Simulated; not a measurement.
The system is GdTiGe, space group P4/nmm.

```cif
data_structure
_symmetry_space_group_name_H-M 'P 1'
_symmetry_Int_Tables_number 1
_cell_length_a 4.0690
_cell_length_b 4.0690
_cell_length_c 7.7250
_cell_angle_alpha 90.000
_cell_angle_beta 90.000
_cell_angle_gamma 90.000
_cell_volume 127.90
loop_
_atom_site_label
_atom_site_type_symbol
_atom_site_fract_x
_atom_site_fract_y
_atom_site_fract_z
_atom_site_occupancy
Gd1 Gd 0.50000 0.00000 0.65200 1
Gd2 Gd 0.00000 0.50000 0.34800 1
Ti3 Ti 0.00000 0.00000 0.00000 1
Ti4 Ti 0.50000 0.50000 0.00000 1
Ge5 Ge 0.50000 0.00000 0.23700 1
Ge6 Ge 0.00000 0.50000 0.76300 1
```

Level of theory: PBEsol with U = 6 eV on Gd f; plane-wave spin-polarised DFT, collinear, default PAW files, self-consistent single point. Settings: cutoff 420 eV, 8×8×6 k-mesh, Fermi-Dirac occupations, smearing width 0.1 eV, search for lower states off, initial order antiferro +-, supercell matrix ([1, 0, 0], [0, 1, 0], [0, 0, 1]), start orbitals atoms, PAW set soft 2, starting moments 7 -7 0 0 0 0 μB. Functional: PBEsol with U = 6 eV on Gd f. The cell is a database entry; whether it is the phase that this substance takes at low temperature was not checked, so the results belong to this structure alone. The program's own search for lower states was off in the run that this rests on. The 4f shell is half filled, so it carries no orbital moment to first order.

Q: What does the calculation give for the site moment?

By Hund's rule a half-filled 4f shell holds seven parallel spins, so Gd carries about 7 μB. Opposed moments of equal size cancel, so the cell has no net moment. Symmetry leaves 3 kinds of site among the 6 atoms, and equivalent atoms carry values of equal size. Of the site moment by atom, the largest in size is 7.11 μB, on Gd1.

Site moment by atom:

| atom | site moment (μB) |
| --- | --- |
| Gd1 | 7.11 |
| Gd2 | -7.11 |
| Ti3 | 0.00 |
| Ti4 | 0.00 |
| Ge5 | 0.03 |
| Ge6 | -0.03 |

Cost of the run (SCF, PBEsol+U, spin-polarised, GdTiGe, 6 atoms, k-mesh 8×8×6, cutoff 420 eV): 47 s of wall time on 4 threads of Intel Xeon Platinum 8375C at 2.90GHz (Ice Lake), shared host.

[Logs and program files are shortened in this print: banners, set-up blocks, solver, clock and traceback lines can be left out without a mark of their own.]

[Logs are printed without paths, hosts, clocks, repeated set-up lines and the standing remarks that a program may print on its own settings, such as how far it seeks lower states.]

[Hosts, paths, dates, database ids (printed as entryN), source tags and the programs' standing remarks are cut or masked in the printed files.]

[Where a cell is said to come from a database of computed structures, the database is the Materials Project.]
